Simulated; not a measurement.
# Angle-resolved view of monolayer TiSeS, part 2 of 3

Aim: the bands that angle-resolved photoemission would see on monolayer TiSeS, and the vacuum level.

DFT, PBEsol, plane-wave PAW, default files, scalar-relativistic.

So far. Step 2 (The crystal that the slab is cut from): Forces of up to 0.17 eV/Å remain, so this geometry is not at rest at this level. At -2.8 GPa the cell is away from the equilibrium volume of this level: left free, it would shrink.

## (4) Layer-resolved bands, DOS and potential

The main run: bands along the zone's path, the projected DOS and the planar potential.

Contents of input.yaml:

```yaml
crystal:
  lattice:
    - [3.3641718811, 0.0, 0.0]
    - [-1.6820859406, 2.9134583118, 0.0]
    - [0.0, 0.0, 17.9203091127]
  atoms:
    - { symbol: Se, position: [0.6666666667, 0.3333333333, 0.5839447611] }
    - { symbol: Ti, position: [0.3333333333, 0.6666666667, 0.4925090764] }
    - { symbol: S, position: [0.0, 0.0, 0.4162897055] }
kpoints:
  mp_grid: { grid: [12, 12, 1] }
scf:
  occupations: { method: fermi_dirac, width: 0.05 }
  n_extra_bands: 8
hamiltonian:
  xc: pbesol
  pseudopotentials: { kind: paw }
output:
  forces: true
  write_potential: true
  volumetric_format: []
  efg: { contact_densities: true }
  dos:
    projected: true
    de: 0.05
    e_range: [-30, 12]
    method: { smearing: { sigma: 0.15, scheme: gaussian } }
  eigenstates:
    kpoints:
      - [0.33333333, 0.33333333, 0.0]
      - [0.31666667, 0.31666667, 0.0]
      - [0.3, 0.3, 0.0]
      - [0.28333333, 0.28333333, 0.0]
      - [0.26666667, 0.26666667, 0.0]
      - [0.25, 0.25, 0.0]
      # [... 40 more points ...]
      - [0.36666667, 0.26666667, 0.0]
      - [0.35, 0.3, 0.0]
    e_range: [-8.0, 4.0]
    unfold:
      supercell_matrix: [[1, 0, 0], [0, 1, 0], [0, 0, 1]]
      layers:
        axis: 3
        edges: [0.195309, 0.437076, 0.455632, 0.544368, 0.562924, 0.804691]
efield:
  axis: 3
  dipole_correction: true
```

Run with:

```console
$ dft run input.yaml --threads 2 --pin off --max-ram 4096MiB --backend cpu --events-out ev --progress --plain --runs-dir out
```

Numbers of over 12 decimals in the logs are rounded to 6 here.

Output:

```text
[...]
Crystal: 3 atoms, lattice volume = 175.644 Å³
Basis set: ecut = 420 eV, 3503 PW (Γ), exchange–correlation on 48×48×240 points (8 copies of the dense FFT grid, shifted against one another)
Bands: 25, of which v1, the nominal top of the filled ones, is band 17 counted from 1 (16 counted from 0)
Symmetry: 6 space group operations
[...]
k-points: 19 of 144 (time reversal used)
[...]
SCF iter   1: F=—  HF=-8786.709933 eV  |F-HF|=—  |Δ(HF+E_count)|=         —  Δρ=4.19e-3  dr2=2.07e-1  ethr=1.77e-3  p=0.033 e·Å  D=3.40e-2 V/Å  ΔV_dip=-0.61 eV  dr2_dipole=5.84e-2  V_vac-E_F(+/−)=5.24/5.84 eV  ⟨swp⟩=8.6  Hψ=2697  notcnv=0  defer=7
[...]
SCF iter   7: F=-8786.687296 eV  HF=-8786.687296 eV  |F-HF|=8.65e-8  |Δ(HF+E_count)|=   2.50e-7  Δρ=4.51e-6  dr2=2.77e-8  ethr=2.94e-10  p=0.006 e·Å  D=5.73e-3 V/Å  ΔV_dip=-0.10 eV  dr2_dipole=5.10e-10  V_vac-E_F(+/−)=5.38/5.49 eV  ⟨swp⟩=19.3  Hψ=3827  notcnv=0
SCF 1 converged in 7 iterations: F = -8786.687296 eV  dr2 = 2.77e-8
[...]
NSCF: frozen V_eff on 48 k-points
efield: sawtooth ramp at fractional position 0.9501 (kept from the solve that this one continues, or follows in the run), width 0.1000; the density the first Hamiltonian is built on has a dipole p = 0.006 e·Å; the dipole correction subtracts the counter field D = 5.73e-3 V/Å, which shifts the + side's vacuum level by -0.10 eV against the − side's; the planar-averaged density in the ramp window peaks in size at 7.0e-6 e/Å³
WARN: The input density's exchange-correlation potential varies sharply where the density is thin. Do not read a vacuum level from v_tot or v_xc, or from such a field of the output density. On a cell that repeats whose density bears no net charge and no dipole along the vacuum's axis use v_es (v_loc + v_h of the components); under efield.dipole_correction with no amplitude use v_es + v_field, which holds any external [...]
SCF converged after 7 iterations
Free energy (F): -8786.687296 eV
[...]
Internal energy: -8786.679196 eV  (E = F + TS)
E sigma→0 (E₀):  -8786.683246 eV
Entropy (-TS):   -0.008100 eV (-2.700 meV/atom)
Fermi energy:    -0.512506 eV
Dipole field:    D = 0.005758 V/Å  (p = 0.005589 e·Å, saw-weighted, corrected)
Work function:   Φ+ = 5.3842 eV   Φ− = 5.4873 eV
[...]
--- Forces (eV/Å), atoms counted from 1 ---
  atom   1  Se     0.00000000    -0.00000000     0.05658166
  atom   2  Ti     0.00000000     0.00000000    -0.01781005
  atom   3  S      0.00000000     0.00000000    -0.03878823
  max |Σ_I F_I| component: 1.66e-5 eV/Å
--- PAW observables at the nuclei: V_zz in 10²¹ V/m², potentials from the cell's mean, atoms counted from 1 ---
  atom   1  Se V_zz =   -10.659410   η = 0.0000   by run symmetry: allowed
            electrostatic potential = -4700.802385 V   contact ρ = 262403.590095 e/Å³
  atom   2  Ti V_zz =    -2.589278   η = 0.0000   by run symmetry: allowed
            electrostatic potential = -2516.396068 V   contact ρ = 56639.449349 e/Å³
  atom   3  S  V_zz =    -1.175170   η = 0.0000   by run symmetry: allowed
            electrostatic potential = -1624.825342 V   contact ρ = 19702.234429 e/Å³
--- Band table (eV; the first three rows and the last of 19) ---
  k-point 0: bands = [... 13 lower, -3.0482, -2.2763, 0.0479, 0.0479, 0.1432, 0.1432, 0.4685, 3.3398, ... 4 higher]
  k-point 1: bands = [... 13 lower, -3.0276, -2.0111, -0.8071, -0.4729, 0.2139, 0.6346, 0.7877, 2.9551, ... 4 higher]
  k-point 2: bands = [... 13 lower, -2.9887, -2.1509, -1.6694, -0.9600, 0.0764, 1.0205, 1.0411, 2.4712, ... 4 higher]
  k-point 18: bands = [... 13 lower, -4.7291, -3.4364, -3.0557, -2.9152, 0.8760, 1.0975, 1.1465, 2.7115, ... 4 higher]
```

The job ended after 14 s (2 threads of Arm Neoverse V1, shared host; peak memory 0.5 GiB; 27 s of CPU time).

Numbers from this step:

```
free energy                                    : -8786.6873 eV
energy at zero smearing                        : -8786.6832 eV
smearing term TS                               : 0.008100 eV
Fermi energy                                   : -0.5125 eV
zero of energy                                 : Fermi level
share of occupied states in no projected shell : 0.0099 of the occupied states in the window
DOS at the Fermi level                         : 0.889 states/eV/cell
work function, upper face                      : 5.384 eV
```

A(k,E), total over k along the path and E. Zero: Fermi level.

Ten even steps from '0' (0.01 eV⁻¹) to '9' (5.71 eV⁻¹), each cell a mean:
```
321000244320001222220000022223
001222100000000011000000000000
001222210000000000012222222100
654322233310001355543333333456
223332222344345210000000000222
000012222225963221000000012100
000000000024242101222222210000
000000000230002221000011000000
000000123310001223322222100000
000012233321012322221000210000
001222212001210020012222243100
553221222223442234222222213455
334442220122123101201334454333
012223202200000120132100001210
221123441000000013432000000022
654432112210000222121222222245
011000000012222100002200001210
000000000000000000000122221000
000000000000000000000000000000
000000000000000000000000000000
000000000000000000000000000000
000000000000000000000000000000
```
Columns: k along the path (Å⁻¹) from 0 to 2.95; rows upwards: E (eV) from -7.7 to 3.39.

A(k,E), top over k along the path and E. Zero: Fermi level.

Values in eV⁻¹, 12 rows by 16 columns, each cell a mean:
```
0.14 0.12 0.12 0.20 0.28 0.16 0.04 0.09 0.18 0.14 0.10 0.03 0.02 0.10 0.15 0.14
0.15 0.08 0.09 0.14 0.15 0.06 0.03 0.04 0.14 0.25 0.19 0.10 0.04 0.06 0.11 0.16
0.11 0.19 0.22 0.23 0.27 0.41 0.53 0.46 0.29 0.10 0.04 0.02 0.01 0.03 0.11 0.10
0.01 0.01 0.02 0.04 0.05 0.28 0.47 0.44 0.16 0.09 0.09 0.09 0.09 0.11 0.03 0.01
0.01 0.02 0.04 0.28 0.52 0.41 0.04 0.17 0.55 0.51 0.40 0.42 0.42 0.08 0.02 0.01
0.08 0.26 0.50 0.52 0.46 0.29 0.35 0.32 0.36 0.30 0.39 0.38 0.36 0.63 0.24 0.07
0.81 0.73 0.43 0.26 0.17 0.13 0.15 0.16 0.11 0.33 0.12 0.20 0.28 0.35 0.78 0.82
0.26 0.23 0.39 0.42 0.14 0.06 0.02 0.03 0.11 0.23 0.47 0.17 0.08 0.08 0.16 0.26
0.59 0.49 0.33 0.14 0.20 0.18 0.15 0.17 0.19 0.19 0.26 0.38 0.35 0.34 0.38 0.58
0.03 0.03 0.02 0.01 0.01 0.03 0.06 0.04 0.02 0.01 0.02 0.19 0.25 0.25 0.17 0.03
0.01 0.01 0.01 0.00 0.00 0.00 0.01 0.00 0.00 0.00 0.01 0.01 0.02 0.02 0.01 0.01
0.00 0.00 0.00 0.00 0.00 0.00 0.00 0.00 0.00 0.00 0.00 0.00 0.01 0.01 0.00 0.00
```
Columns: k along the path (Å⁻¹) from 0 to 2.95; rows upwards: E (eV) from -7.7 to 3.39.

A(k,E), middle over k along the path and E. Zero: Fermi level.

Ten even steps from '_' (0.00 eV⁻¹) to '@' (2.85 eV⁻¹), each cell a mean:
```
++--::..__..--++++--::______..::::::----..________::----==++
__..::------::__________________....__________________..____
....::--==----..____________________..::--====++++==--::....
@@%%**++==------==--..______..--****####**++++++++++**%%%%@@
--==++++==----------++==--==++--..__________________..--==--
________::------------++@@**------::..____________::--..____
____________________..==::==::..__..--------::::::..________
__________________::::______::::::..________....____________
______________..::..__________......::..........____________
__________....::::....______......__....____________________
____..........__..____......____..______..........::..______
==--::..........::::::--==--::::::--::..............::----==
....::--::......__..::::....::..____..__..::----------::....
____......::..__....__________..::__..::::..__________..____
....____..::----..________________::--....______________....
::::::::::..__..::::__________..::..........______......::::
____________________..::::::..__________....__________..____
____________________________________________........________
____________________________________________________________
____________________________________________________________
____________________________________________________________
____________________________________________________________
```
Columns: k along the path (Å⁻¹) from 0 to 2.95; rows upwards: E (eV) from -7.7 to 3.39.

A(k,E), bottom over k along the path and E. Zero: Fermi level.

Ten even steps from '0' (0.00 eV⁻¹) to '9' (1.22 eV⁻¹), each cell a mean:
```
111000245320001322210000012111
001222100000000011000000000000
000000000000000000000000000000
211111112210001232211000000112
011111111244344200000000000110
000001111124842221000000011000
000000000013132001222222210000
000000000120002210000001000000
000000122210000112211222100000
000023224431013432321000110000
001321122002221021013322232100
665212544435654446444443324666
554685231143124211212467787445
015423213300000231133211112520
341114761000000015632100000143
976665113210001232252334443369
122100000123332100003300012431
000000000000000000000133332000
000000000000000000000000000000
000000000000000000000000000000
000000000000000000000000000000
000000000000000000000000000000
```
Columns: k along the path (Å⁻¹) from 0 to 2.95; rows upwards: E (eV) from -7.7 to 3.39.

Peaks of A(k,E) at the labelled points: for each region the eleven nearest the zero at most, each over 6 % of that point's highest, and the highest may be left out; weight and spread sum the levels within three half widths or 0.3 eV, so near peaks share levels. Peaks of the spectral function, the first 40 of 79 rows:

```
point  weight on  E (eV)  A (1/eV)  weight near the peak  rms spread of levels (eV)
    K      total   -4.46     4.139                     3                      0.117
    K      total   -4.22      6.81                     3                      0.117
    K      total   -2.92     3.559                     1                          0
    K      total   -2.52     4.581                     2                       0.07
    K      total   -2.42      4.51                     2                       0.07
    K      total     1.4     4.169                     3                      0.118
    K      total    1.64     6.457                     3                      0.118
    K      total    3.22     3.613                     2                      0.131
    K        top   -4.22     2.453                 0.776                      0.025
    K        top   -2.92      1.36                 0.402                          0
    K        top    -2.4     1.562                 0.521                      0.048
    K        top    1.64       0.7                 0.249                      0.075
    K        top    3.22     0.462                 0.213                      0.126
    K     middle   -4.46     1.018                 0.725                      0.119
    K     middle   -4.22     1.629                 0.725                      0.119
    K     middle   -2.92     0.416                 0.087                          0
    K     middle   -2.42      1.84                 0.789                       0.07
    K     middle     1.4     3.355                  2.33                      0.119
    K     middle    1.62     4.902                  2.33                      0.119
    K     middle    3.22     2.627                  1.37                       0.13
    K     bottom   -4.46     1.994                 0.976                       0.12
    K     bottom   -4.24     1.583                 0.976                       0.12
    K     bottom   -2.92      1.28                 0.365                          0
    K     bottom   -2.54     1.644                 0.505                      0.028
    K     bottom    1.64      0.47                   0.2                      0.109
    K     bottom    3.24     0.296                 0.278                      0.109
    Γ      total    -4.9     3.202                     1                          0
    Γ      total   -2.54     6.429                     2                          0
    Γ      total   -1.76     3.315                     1                          0
    Γ      total    0.62     10.59                     4                      0.048
    Γ      total    0.98     4.096                     1                          0
    Γ        top    -4.9     0.648                 0.203                          0
    Γ        top   -2.54     0.414                 0.123                          0
    Γ        top   -1.76     1.197                 0.372                          0
    Γ        top    0.66     2.841                 0.916                      0.024
    Γ     middle    -4.9     1.434                 0.448                          0
    Γ     middle   -2.54     3.199                     1                          0
    Γ     middle   -1.76     0.794                 0.229                          0
    Γ     middle    0.56     5.733                 1.896                      0.033
    Γ     middle    0.98     2.117                 0.552                          0
```

The DOS has structure finer than the step of the table below, so its rows give means over 1 eV, whole bins alone (the curve runs from -15.8 to 5.62 eV). Peaks (eV: height): total -12.3: 5.06, -4.3: 4.82, -2.6: 4.62, 1.6: 5.57; S 3p -4.3: 1.85, -2.6: 2.16, -1.5: 0.867, 3.0: 0.693; Se 4p -4.3: 1.92, -2.9: 1.24, -2.1: 1.64, -1.5: 1.56; Ti 3d 0.7: 2.31, 1.7: 4.44, 3.0: 2.19, 3.8: 2.10; S 3s -12.3: 2.44.

* holds the states left over by the projection beside any projected weight of its own. DOS against E, zero at the Fermi level; means over each step; 7 of 8 lines; values in states/eV/cell:

| E (eV) | total | S 3p | Se 4p | Ti 3d | S 3s | Se 4s | Ti 4s |
| --- | --- | --- | --- | --- | --- | --- | --- |
| -15 | 0 | 0 | 0 | 0 | 0 | 0 | 0 |
| -14 | 0.262 | 0.00179 | 0.00272 | 1.9e-4 | 0.0576 | 0.105 | 0.0941 |
| -13 | 1.39 | 0.0135 | 0.0225 | 0.0419 | 0.539 | 0.586 | 0.179 |
| -12 | 2.34 | 0.0144 | 0.0182 | 0.176 | 1.05 | 1.02 | 0.0453 |
| -11 | 0 | 0 | 0 | 0 | 0 | 0 | 0 |
| -10 | 0 | 0 | 0 | 0 | 0 | 0 | 0 |
| -9 | 0 | 0 | 0 | 0 | 0 | 0 | 0 |
| -8 | 0 | 0 | 0 | 0 | 0 | 0 | 0 |
| -7 | 0 | 0 | 0 | 0 | 0 | 0 | 0 |
| -6 | 0.0421 | 0.0153 | 0.0131 | 0.00745 | 2.0e-4 | 1.8e-4 | 0.00554 |
| -5 | 1.33 | 0.579 | 0.343 | 0.234 | 0.0188 | 0.0179 | 0.116 |
| -4 | 2.62 | 1.04 | 0.922 | 0.429 | 0.0391 | 0.0373 | 0.0913 |
| -3 | 3.46 | 1.49 | 0.846 | 0.992 | 0.0311 | 0.0249 | 0.0257 |
| -2 | 2.58 | 0.796 | 1.18 | 0.485 | 0.0261 | 0.0340 | 0.0174 |
| -1 | 1.68 | 0.423 | 0.893 | 0.306 | 0.00729 | 0.0113 | 0.00680 |
| 0 | 0.983 | 0.135 | 0.153 | 0.654 | 0.00530 | 0.00445 | 0.00516 |
| 1 | 2.19 | 0.237 | 0.304 | 1.59 | 0.00324 | 0.00441 | 0.00743 |
| 2 | 3.12 | 0.185 | 0.320 | 2.54 | 0.00106 | 0.00477 | 0.0325 |
| 3 | 2.04 | 0.397 | 0.279 | 1.18 | 0.0415 | 0.0217 | 0.00367 |
| 4 | 1.96 | 0.334 | 0.381 | 1.06 | 0.0437 | 0.0316 | 0.0158 |
| 5 | 0.326 | 0.00200 | 0.00361 | 0.00462 | 0.00587 | 0.00443 | 0.0217 |

Sums over each group's atoms; a table of it gives point samples, which can step over narrow peaks. DOS of the group against E, zero at the Fermi level; values in states/eV:

```csv
E (eV),layer 3: S 3p,layer 1: Se 4p,layer 2: Ti 3d,layer 3: S 3s,layer 1: Se 4s,layer 2: Ti 4s
-15,0,0,0,0,0,0
-14,0.00116,0.00131,3.5e-5,0.0439,0.0820,0.0809
-13,0.0108,0.0197,0.0128,0.340,0.447,0.181
-12,0.0124,0.0162,0.167,1.000,1.22,0.0201
-11,0,0,0,0,0,0
-10,0,0,0,0,0,0
-9,0,0,0,0,0,0
-8,0,0,0,0,0,0
-7,0,0,0,0,0,0
-6,5.7e-5,5.1e-5,2.8e-5,0,0,2.2e-5
-5,0.542,0.321,0.227,0.0169,0.0176,0.124
-4,0.916,0.871,0.404,0.0505,0.0492,0.103
-3,1.61,1.01,0.975,0.0370,0.0351,0.0274
-2,0.705,1.37,0.356,0.0240,0.0408,0.0153
-1,0.384,0.962,0.320,0.00503,0.0103,0.00642
0,0.112,0.107,0.540,0.00532,0.00446,0.00530
1,0.151,0.186,1.09,0.00178,0.00161,0.00506
2,0.182,0.304,3.21,0.00122,0.00524,0.0637
3,0.566,0.340,1.77,0.0708,0.0345,0.00654
4,0.338,0.431,1.27,0.0670,0.0478,0.0336
5,0.00196,0.00434,0.00447,0.00797,0.00616,0.0268
```

This run's widths, added to any smearing of the DOS itself: Gaussian 0.15 eV, Lorentzian 0.1 eV plus 0.08 an eV of depth. Intensity against binding energy, zero at the Fermi level; values in % of the maximum within 13 eV:

```
binding energy (eV)  100 eV  1486.7 eV  5950 eV
               -1.0    1.20       1.43    0.791
               -0.5    1.98       2.12     1.12
                0.0    17.2       7.60     3.42
                0.5    21.4       18.5     8.81
                1.0    33.4       51.7     25.3
                1.5    45.0       74.3     36.5
                2.0    48.8       73.6     36.5
                2.5    91.8       67.2     29.1
                3.0    82.4       67.6     29.7
                3.5    47.4       46.1     21.2
                4.0    46.4       58.0     28.5
                4.5    45.7       57.3     27.7
                5.0    25.4       28.9     14.3
                5.5    11.7       13.9     7.09
                6.0    4.32       5.51     3.13
                6.5    2.45       3.48     2.24
                7.0    1.76       2.84     2.05
                7.5    1.45       2.68     2.12
                8.0    1.32       2.78     2.37
                8.5    1.32       3.13     2.81
                9.0    1.44       3.78     3.53
                9.5    1.71       4.88     4.68
               10.0    2.24       6.79     6.65
               10.5    3.30       10.4     10.3
               11.0    5.64       18.3     18.3
               11.5    11.8       38.7     38.9
               12.0    25.2       82.8     83.2
               12.5    28.8       96.3     96.2
               13.0    18.2       64.0     64.4
               13.5    10.3       37.7     38.4
               14.0    5.83       21.5     21.9
               14.5    3.28       11.8     12.0
               15.0    2.05       7.18     7.24
               15.5    1.42       4.84     4.86
```

Maxima picked by a test of local sharpness, so broad peaks and shoulders can be missing; peaks within 0.45 eV of a curve's cut are left out. Valence peaks, by row:

```
photon energy (eV)  binding energy (eV)  height (% of the maximum within 13 eV)  main shell  its share (%)
               100                 12.3                                   30.24       Se 4s          39.41
               100                 4.25                                    52.7       Ti 3d           56.8
               100                 2.65                                     100       Ti 3d          72.76
               100                 1.45                                   45.67       Ti 3d          57.93
               100                 0.45                                    21.8       Ti 3d          81.76
               100                  0.1                                    22.3       Ti 3d          88.94
              1487                12.35                                     100       Se 4s          54.97
              1487                 4.25                                   69.59       Se 4p          65.37
              1487                 2.85                                    71.1       Se 4p           58.1
              1487                  2.1                                   76.01       Se 4p          75.12
              1487                 1.45                                   75.63       Se 4p          78.94
              5950                12.35                                     100       Se 4s           66.4
              5950                 4.25                                   33.89       Se 4p          70.14
              5950                 2.85                                   30.92       Se 4p           69.8
              5950                  2.1                                   37.52       Se 4p           79.5
              5950                 1.45                                   37.08       Se 4p          84.12
```

(Continued in part 3 of 3.)

[Logs are printed without paths, hosts, clocks, repeated set-up lines and the standing remarks that a program may print on its own settings, such as how far it seeks lower states.]

[Hosts, paths, dates, database ids (printed as entryN), source tags and the programs' standing remarks are cut or masked in the printed files.]

[Maps of the electrostatic potential energy from the program leave out the sawtooth potential of an applied field or a dipole correction, so their vacuum need not be flat; work functions include it.]
